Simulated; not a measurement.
**Magnetic state of Cu2SeO4 from several starts**

A self-consistent run ends on one state, which hangs on the start. Several orders of Cu2SeO4 are therefore started and their energies compared.

Main program and level: unnamed code; PBEsol with U = 6 eV on Cu d; plane-wave spin-polarised DFT, collinear, default PAW files, self-consistent single point.

Most raw output is cut from this account.

## 1. The structure

Symmetry: P2_1/c, No. 14, monoclinic system. The conventional cell has a = 6.994 Å, b = 5.937 Å, c = 10.746 Å, α = 90.00°, β = 128.17°, γ = 90.00°. Nearest to Cu lie 6 O at 1.95 to 2.47 Å. Nearest to Cu lie 4 O at 1.93 to 1.96 Å. Cu has 4 O at 1.93 to 1.95 Å nearest. Nearest to Se lie 3 O at 1.70 to 1.74 Å. Nearest to O lie 1 Se at 1.70 Å and 2 Cu at 1.93 to 2.47 Å. O has 1 Se at 1.74 Å and 2 Cu at 1.96 to 2.01 Å nearest. Farther neighbours and most contacts between anions are not listed.

## 2. Start 1: ferro ++++++++

A self-consistent run from these starting moments shows which magnetic state they lead to.

All moments start parallel, the simplest order.

input.yaml

```yaml
crystal:
  lattice:
    - [6.9939661468, 0.0, 0.0]
    - [0.0, 5.93728289, 0.0]
    - [-6.6400588121, 0.0, 8.448531242]
  atoms:
    - { symbol: Cu, position: [0.49176833, 0.29589843, 0.24107872], spin: 1.0 }
    - { symbol: Cu, position: [0.50823167, 0.79589843, 0.25892128], spin: 1.0 }
    - { symbol: Cu, position: [0.50823167, 0.70410157, 0.75892128], spin: 1.0 }
    - { symbol: Cu, position: [0.0, 0.5, 0.5], spin: 1.0 }
    - { symbol: Cu, position: [0.0, 0.0, 0.0], spin: 1.0 }
    - { symbol: Cu, position: [0.5, 0.0, 0.0], spin: 1.0 }
    - { symbol: Cu, position: [0.5, 0.5, 0.5], spin: 1.0 }
    - { symbol: Cu, position: [0.49176833, 0.20410157, 0.74107872], spin: 1.0 }
[... 16 atom lines left out ...]
    - { symbol: O, position: [0.41338013, 0.56193626, 0.10135944] }
    - { symbol: O, position: [0.26197446, 0.78458607, 0.84216729] }
    - { symbol: O, position: [0.58661987, 0.43806374, 0.89864056] }
    - { symbol: O, position: [0.65438544, 0.53148445, 0.40138137] }
magnetization:
  spin_polarized: true
kpoints:
  mp_grid: { grid: [4, 4, 4] }
hamiltonian:
  xc: pbesol
  hubbard: { sites: [{ species: Cu, l: d, u_eff: 6.0 }] }
scf:
  occupations: { method: fermi_dirac, width: 0.02 }
checkpoint:
  write: ground.run
  compress: false
  write_wavefunctions: false
  write_every: 100000
```

Command:

```
$ dft run input.yaml --threads 32 --pin off --max-ram 92160MiB --backend cuda --events-out ev --progress --plain --runs-dir out --max-vram 78GiB
```

Run time: 5.2 s. Hardware: 1 × NVIDIA GB200 with 32 threads of Arm Neoverse V2, shared host; peak memory 1.7 GiB; 66 s of CPU time.

Site moment by element, in μB:

| element | atoms | mean | spread (r.m.s.) | least | largest |
| --- | --- | --- | --- | --- | --- |
| Cu | 8 | 0.632 | 0.018 | 0.612 | 0.650 |
| Se | 4 | 0.009 | 0.000 | 0.009 | 0.009 |
| O | 16 | 0.153 | 0.107 | 0.073 | 0.336 |

The atoms farthest from the mean of their element:

| atom | x, y, z (Å) | site moment (μB) |
| --- | --- | --- |
| O28 | 1.91, 3.16, 3.39 | 0.336 |
| O22 | -1.41, 5.75, 7.62 | 0.336 |
| O19 | 1.76, 0.19, 0.83 | 0.336 |
| O16 | -1.56, 2.78, 5.06 | 0.336 |
| O23 | 4.00, 4.67, 3.38 | 0.073 |
| O20 | -3.64, 1.26, 5.06 | 0.073 |
| O13 | -0.32, 1.71, 0.84 | 0.073 |
| O14 | 0.68, 4.23, 7.61 | 0.073 |

The run ends ferromagnetic, with moments up to 0.650 μB.

## 3. Run 2 (antiferro ++−+−−+−)

Now an order with opposed moments, at the same cutoff and smearing.

To compare like with like, the orbital state of the lowest run so far is carried over.

input.yaml

```yaml
crystal:
  lattice:
    - [6.9939661468, 0.0, 0.0]
    - [0.0, 5.93728289, 0.0]
    - [-6.6400588121, 0.0, 8.448531242]
  atoms:
    - { symbol: Cu, position: [0.49176833, 0.29589843, 0.24107872], spin: 1.0 }
    - { symbol: Cu, position: [0.50823167, 0.79589843, 0.25892128], spin: 1.0 }
    - { symbol: Cu, position: [0.50823167, 0.70410157, 0.75892128], spin: -1.0 }
    - { symbol: Cu, position: [0.0, 0.5, 0.5], spin: 1.0 }
    - { symbol: Cu, position: [0.0, 0.0, 0.0], spin: -1.0 }
    - { symbol: Cu, position: [0.5, 0.0, 0.0], spin: -1.0 }
    - { symbol: Cu, position: [0.5, 0.5, 0.5], spin: 1.0 }
    - { symbol: Cu, position: [0.49176833, 0.20410157, 0.74107872], spin: -1.0 }
[... 16 atom lines left out ...]
    - { symbol: O, position: [0.41338013, 0.56193626, 0.10135944] }
    - { symbol: O, position: [0.26197446, 0.78458607, 0.84216729] }
    - { symbol: O, position: [0.58661987, 0.43806374, 0.89864056] }
    - { symbol: O, position: [0.65438544, 0.53148445, 0.40138137] }
magnetization:
  spin_polarized: true
kpoints:
  mp_grid: { grid: [4, 4, 4] }
hamiltonian:
  xc: pbesol
  hubbard:
    occupation_matrices:
      a0_more:
        matrix:
          - [0.9969, -0.0002, 0.001, 0.0019, -0.0003]
          - [-0.0002, 0.9974, -0.001, 0.0014, -0.0008]
          - [0.001, -0.001, 0.9923, -0.0006, -0.0009]
          - [0.0019, 0.0014, -0.0006, 0.9904, 0.0027]
          - [-0.0003, -0.0008, -0.0009, 0.0027, 0.9966]
      a0_less:
        matrix:
          - [0.9961, 0.0006, 0.0048, 0.0021, 0.0001]
          - [0.0006, 0.9861, -0.0771, -0.0049, -0.0053]
          - [0.0048, -0.0771, 0.4089, -0.0544, -0.0439]
          - [0.0021, -0.0049, -0.0544, 0.9833, -0.0007]
          - [0.0001, -0.0053, -0.0439, -0.0007, 0.9916]
      a1_more:
        matrix:
          - [0.9969, -0.0002, -0.001, 0.0019, 0.0003]
          - [-0.0002, 0.9974, 0.001, 0.0014, 0.0008]
          - [-0.001, 0.001, 0.9923, 0.0006, -0.0009]
          - [0.0019, 0.0014, 0.0006, 0.9904, -0.0027]
          - [0.0003, 0.0008, -0.0009, -0.0027, 0.9966]
      a1_less:
        matrix:
          - [0.9961, 0.0006, -0.0048, 0.0021, -0.0001]
          - [0.0006, 0.9861, 0.0771, -0.0049, 0.0053]
          - [-0.0048, 0.0771, 0.4089, 0.0544, -0.0439]
          - [0.0021, -0.0049, 0.0544, 0.9833, 0.0007]
          - [-0.0001, 0.0053, -0.0439, 0.0007, 0.9916]
      a2_more:
        matrix:
          - [0.9969, -0.0002, 0.001, 0.0019, -0.0003]
          - [-0.0002, 0.9974, -0.001, 0.0014, -0.0008]
          - [0.001, -0.001, 0.9923, -0.0006, -0.0009]
          - [0.0019, 0.0014, -0.0006, 0.9904, 0.0027]
          - [-0.0003, -0.0008, -0.0009, 0.0027, 0.9966]
      a2_less:
        matrix:
          - [0.9961, 0.0006, 0.0048, 0.0021, 0.0001]
          - [0.0006, 0.9861, -0.0771, -0.0049, -0.0053]
          - [0.0048, -0.0771, 0.4089, -0.0544, -0.0439]
          - [0.0021, -0.0049, -0.0544, 0.9833, -0.0007]
          - [0.0001, -0.0053, -0.0439, -0.0007, 0.9916]
      a3_more:
        matrix:
          - [0.9946, -0.0033, 0.0045, -0.0001, 0.0008]
          - [-0.0033, 0.9933, 0.0043, 0.0022, 0.0001]
          - [0.0045, 0.0043, 0.988, 0.0025, -0.0015]
          - [-0.0001, 0.0022, 0.0025, 0.9924, 0.0006]
          - [0.0008, 0.0001, -0.0015, 0.0006, 0.9969]
      a3_less:
        matrix:
          - [0.9918, -0.0085, 0.0007, 0.0108, -0.0033]
          - [-0.0085, 0.8698, -0.0789, 0.2035, -0.0718]
          - [0.0007, -0.0789, 0.928, 0.1423, -0.0511]
          - [0.0108, 0.2035, 0.1423, 0.6593, 0.1199]
          - [-0.0033, -0.0718, -0.0511, 0.1199, 0.9517]
      a4_more:
        matrix:
          - [0.9946, -0.0033, -0.0045, -0.0001, -0.0008]
          - [-0.0033, 0.9933, -0.0043, 0.0022, -0.0001]
          - [-0.0045, -0.0043, 0.988, -0.0025, -0.0015]
          - [-0.0001, 0.0022, -0.0025, 0.9924, -0.0006]
          - [-0.0008, -0.0001, -0.0015, -0.0006, 0.9969]
      a4_less:
        matrix:
          - [0.9918, -0.0085, -0.0007, 0.0108, 0.0033]
          - [-0.0085, 0.8698, 0.0789, 0.2035, 0.0718]
          - [-0.0007, 0.0789, 0.928, -0.1423, -0.0511]
          - [0.0108, 0.2035, -0.1423, 0.6593, -0.1199]
          - [0.0033, 0.0718, -0.0511, -0.1199, 0.9517]
      a5_more:
        matrix:
          - [0.9963, 0.0018, 0.0012, 0.0018, -0.0005]
          - [0.0018, 0.9938, 0.0016, -0.004, 0.0006]
          - [0.0012, 0.0016, 0.9859, 0.0032, 0.0032]
          - [0.0018, -0.004, 0.0032, 0.9929, -0.0003]
          - [-0.0005, 0.0006, 0.0032, -0.0003, 0.9966]
      a5_less:
        matrix:
          - [0.9616, 0.0802, 0.0498, 0.0814, -0.0425]
          - [0.0802, 0.7946, -0.1189, -0.1997, 0.1036]
          - [0.0498, -0.1189, 0.9101, -0.1157, 0.066]
          - [0.0814, -0.1997, -0.1157, 0.7989, 0.1015]
          - [-0.0425, 0.1036, 0.066, 0.1015, 0.9404]
      a6_more:
        matrix:
          - [0.9963, 0.0018, -0.0012, 0.0018, 0.0005]
          - [0.0018, 0.9938, -0.0016, -0.004, -0.0006]
          - [-0.0012, -0.0016, 0.9859, -0.0032, 0.0032]
          - [0.0018, -0.004, -0.0032, 0.9929, 0.0003]
          - [0.0005, -0.0006, 0.0032, 0.0003, 0.9966]
      a6_less:
        matrix:
          - [0.9616, 0.0802, -0.0498, 0.0814, 0.0425]
          - [0.0802, 0.7946, 0.1189, -0.1997, -0.1036]
          - [-0.0498, 0.1189, 0.9101, 0.1157, 0.066]
          - [0.0814, -0.1997, 0.1157, 0.7989, -0.1015]
          - [0.0425, -0.1036, 0.066, -0.1015, 0.9404]
      a7_more:
        matrix:
          - [0.9969, -0.0002, -0.001, 0.0019, 0.0003]
          - [-0.0002, 0.9974, 0.001, 0.0014, 0.0008]
          - [-0.001, 0.001, 0.9923, 0.0006, -0.0009]
          - [0.0019, 0.0014, 0.0006, 0.9904, -0.0027]
          - [0.0003, 0.0008, -0.0009, -0.0027, 0.9966]
      a7_less:
        matrix:
          - [0.9961, 0.0006, -0.0048, 0.0021, -0.0001]
          - [0.0006, 0.9861, 0.0771, -0.0049, 0.0053]
          - [-0.0048, 0.0771, 0.4089, 0.0544, -0.0439]
          - [0.0021, -0.0049, 0.0544, 0.9833, 0.0007]
          - [-0.0001, 0.0053, -0.0439, 0.0007, 0.9916]
    sites:
      - { site: 0, l: d, u_eff: 6.0, starting_ns: [{ spin: up, occupation_matrix: a0_more }, { spin: down, occupation_matrix: a0_less }] }
      - { site: 1, l: d, u_eff: 6.0, starting_ns: [{ spin: up, occupation_matrix: a1_more }, { spin: down, occupation_matrix: a1_less }] }
      - { site: 2, l: d, u_eff: 6.0, starting_ns: [{ spin: up, occupation_matrix: a2_less }, { spin: down, occupation_matrix: a2_more }] }
      - { site: 3, l: d, u_eff: 6.0, starting_ns: [{ spin: up, occupation_matrix: a3_more }, { spin: down, occupation_matrix: a3_less }] }
      - { site: 4, l: d, u_eff: 6.0, starting_ns: [{ spin: up, occupation_matrix: a4_less }, { spin: down, occupation_matrix: a4_more }] }
      - { site: 5, l: d, u_eff: 6.0, starting_ns: [{ spin: up, occupation_matrix: a5_less }, { spin: down, occupation_matrix: a5_more }] }
      - { site: 6, l: d, u_eff: 6.0, starting_ns: [{ spin: up, occupation_matrix: a6_more }, { spin: down, occupation_matrix: a6_less }] }
      - { site: 7, l: d, u_eff: 6.0, starting_ns: [{ spin: up, occupation_matrix: a7_less }, { spin: down, occupation_matrix: a7_more }] }
scf:
  occupations: { method: fermi_dirac, width: 0.02 }
  lower_state_search: "off"
checkpoint:
  write: ground.run
  compress: false
  write_wavefunctions: false
  write_every: 100000
```

Elapsed: 11 s, on 1 × NVIDIA GB200 with 32 threads; peak memory 1.8 GiB.

Site moment by element, in μB:

| element | atoms | mean | spread (r.m.s.) | least | largest |
| --- | --- | --- | --- | --- | --- |
| Cu | 8 | 0.000 | 0.624 | -0.648 | 0.648 |
| Se | 4 | 0.000 | 0.006 | -0.008 | 0.008 |
| O | 16 | 0.000 | 0.137 | -0.330 | 0.330 |

The atoms farthest from the mean of their element:

| atom | x, y, z (Å) | site moment (μB) |
| --- | --- | --- |
| Cu3 | -1.48, 4.18, 6.41 | -0.648 |
| Cu2 | 1.84, 4.73, 2.19 | 0.648 |
| Cu1 | 1.84, 1.76, 2.04 | 0.637 |
| Cu8 | -1.48, 1.21, 6.26 | -0.637 |
| Cu5 | 0.00, 0.00, 0.00 | -0.606 |
| Cu4 | -3.32, 2.97, 4.22 | 0.606 |
| Cu6 | 3.50, 0.00, 0.00 | -0.603 |
| Cu7 | 0.18, 2.97, 4.22 | 0.603 |

The run ends antiferromagnetic, with moments up to 0.648 μB, 0.415 meV an atom above the first run in free energy.

## 4. Order 3, typed as antiferro +−−−++−+

The shells start from the occupation matrices of the lowest run so far, in the hope that the orders share one orbital state.

Changes to input.yaml since step 3:

```diff
@@ -7,9 +7,9 @@
     - { symbol: Cu, position: [0.49176833, 0.29589843, 0.24107872], spin: 1.0 }
-    - { symbol: Cu, position: [0.50823167, 0.79589843, 0.25892128], spin: 1.0 }
+    - { symbol: Cu, position: [0.50823167, 0.79589843, 0.25892128], spin: -1.0 }
     - { symbol: Cu, position: [0.50823167, 0.70410157, 0.75892128], spin: -1.0 }
-    - { symbol: Cu, position: [0.0, 0.5, 0.5], spin: 1.0 }
-    - { symbol: Cu, position: [0.0, 0.0, 0.0], spin: -1.0 }
-    - { symbol: Cu, position: [0.5, 0.0, 0.0], spin: -1.0 }
-    - { symbol: Cu, position: [0.5, 0.5, 0.5], spin: 1.0 }
-    - { symbol: Cu, position: [0.49176833, 0.20410157, 0.74107872], spin: -1.0 }
+    - { symbol: Cu, position: [0.0, 0.5, 0.5], spin: -1.0 }
+    - { symbol: Cu, position: [0.0, 0.0, 0.0], spin: 1.0 }
+    - { symbol: Cu, position: [0.5, 0.0, 0.0], spin: 1.0 }
+    - { symbol: Cu, position: [0.5, 0.5, 0.5], spin: -1.0 }
+    - { symbol: Cu, position: [0.49176833, 0.20410157, 0.74107872], spin: 1.0 }
     - { symbol: Se, position: [0.834201, 0.07470642, 0.59911622] }
@@ -156,9 +156,9 @@
       - { site: 0, l: d, u_eff: 6.0, starting_ns: [{ spin: up, occupation_matrix: a0_more }, { spin: down, occupation_matrix: a0_less }] }
-      - { site: 1, l: d, u_eff: 6.0, starting_ns: [{ spin: up, occupation_matrix: a1_more }, { spin: down, occupation_matrix: a1_less }] }
+      - { site: 1, l: d, u_eff: 6.0, starting_ns: [{ spin: up, occupation_matrix: a1_less }, { spin: down, occupation_matrix: a1_more }] }
       - { site: 2, l: d, u_eff: 6.0, starting_ns: [{ spin: up, occupation_matrix: a2_less }, { spin: down, occupation_matrix: a2_more }] }
-      - { site: 3, l: d, u_eff: 6.0, starting_ns: [{ spin: up, occupation_matrix: a3_more }, { spin: down, occupation_matrix: a3_less }] }
-      - { site: 4, l: d, u_eff: 6.0, starting_ns: [{ spin: up, occupation_matrix: a4_less }, { spin: down, occupation_matrix: a4_more }] }
-      - { site: 5, l: d, u_eff: 6.0, starting_ns: [{ spin: up, occupation_matrix: a5_less }, { spin: down, occupation_matrix: a5_more }] }
-      - { site: 6, l: d, u_eff: 6.0, starting_ns: [{ spin: up, occupation_matrix: a6_more }, { spin: down, occupation_matrix: a6_less }] }
-      - { site: 7, l: d, u_eff: 6.0, starting_ns: [{ spin: up, occupation_matrix: a7_less }, { spin: down, occupation_matrix: a7_more }] }
+      - { site: 3, l: d, u_eff: 6.0, starting_ns: [{ spin: up, occupation_matrix: a3_less }, { spin: down, occupation_matrix: a3_more }] }
+      - { site: 4, l: d, u_eff: 6.0, starting_ns: [{ spin: up, occupation_matrix: a4_more }, { spin: down, occupation_matrix: a4_less }] }
+      - { site: 5, l: d, u_eff: 6.0, starting_ns: [{ spin: up, occupation_matrix: a5_more }, { spin: down, occupation_matrix: a5_less }] }
+      - { site: 6, l: d, u_eff: 6.0, starting_ns: [{ spin: up, occupation_matrix: a6_less }, { spin: down, occupation_matrix: a6_more }] }
+      - { site: 7, l: d, u_eff: 6.0, starting_ns: [{ spin: up, occupation_matrix: a7_more }, { spin: down, occupation_matrix: a7_less }] }
 scf:
```

It took 11 s on 1 × NVIDIA GB200 with 32 threads; peak memory 1.8 GiB.

Site moment by element, in μB:

| element | atoms | mean | spread (r.m.s.) | least | largest |
| --- | --- | --- | --- | --- | --- |
| Cu | 8 | 0.000 | 0.618 | -0.636 | 0.636 |
| Se | 4 | 0.000 | 0.005 | -0.007 | 0.007 |
| O | 16 | 0.000 | 0.098 | -0.185 | 0.185 |

The atoms farthest from the mean of their element:

| atom | x, y, z (Å) | site moment (μB) |
| --- | --- | --- |
| Cu1 | 1.84, 1.76, 2.04 | 0.636 |
| Cu2 | 1.84, 4.73, 2.19 | -0.636 |
| Cu3 | -1.48, 4.18, 6.41 | -0.627 |
| Cu8 | -1.48, 1.21, 6.26 | 0.627 |
| Cu4 | -3.32, 2.97, 4.22 | -0.606 |
| Cu5 | 0.00, 0.00, 0.00 | 0.606 |
| Cu6 | 3.50, 0.00, 0.00 | 0.603 |
| Cu7 | 0.18, 2.97, 4.22 | -0.603 |

The run ends antiferromagnetic, with moments up to 0.636 μB, 1.39 meV an atom below the first run in free energy.

(Continued in part 2 of 2.)

[Logs and program files are shortened in this print: banners, set-up blocks, solver, clock and traceback lines can be left out without a mark of their own.]

[Logs are printed without paths, hosts, clocks, repeated set-up lines and the standing remarks that a program may print on its own settings, such as how far it seeks lower states.]

[Hosts, paths, dates, database ids (printed as entryN), source tags and the programs' standing remarks are cut or masked in the printed files.]

[Where a cell is said to come from a database of computed structures, the database is the Materials Project.]
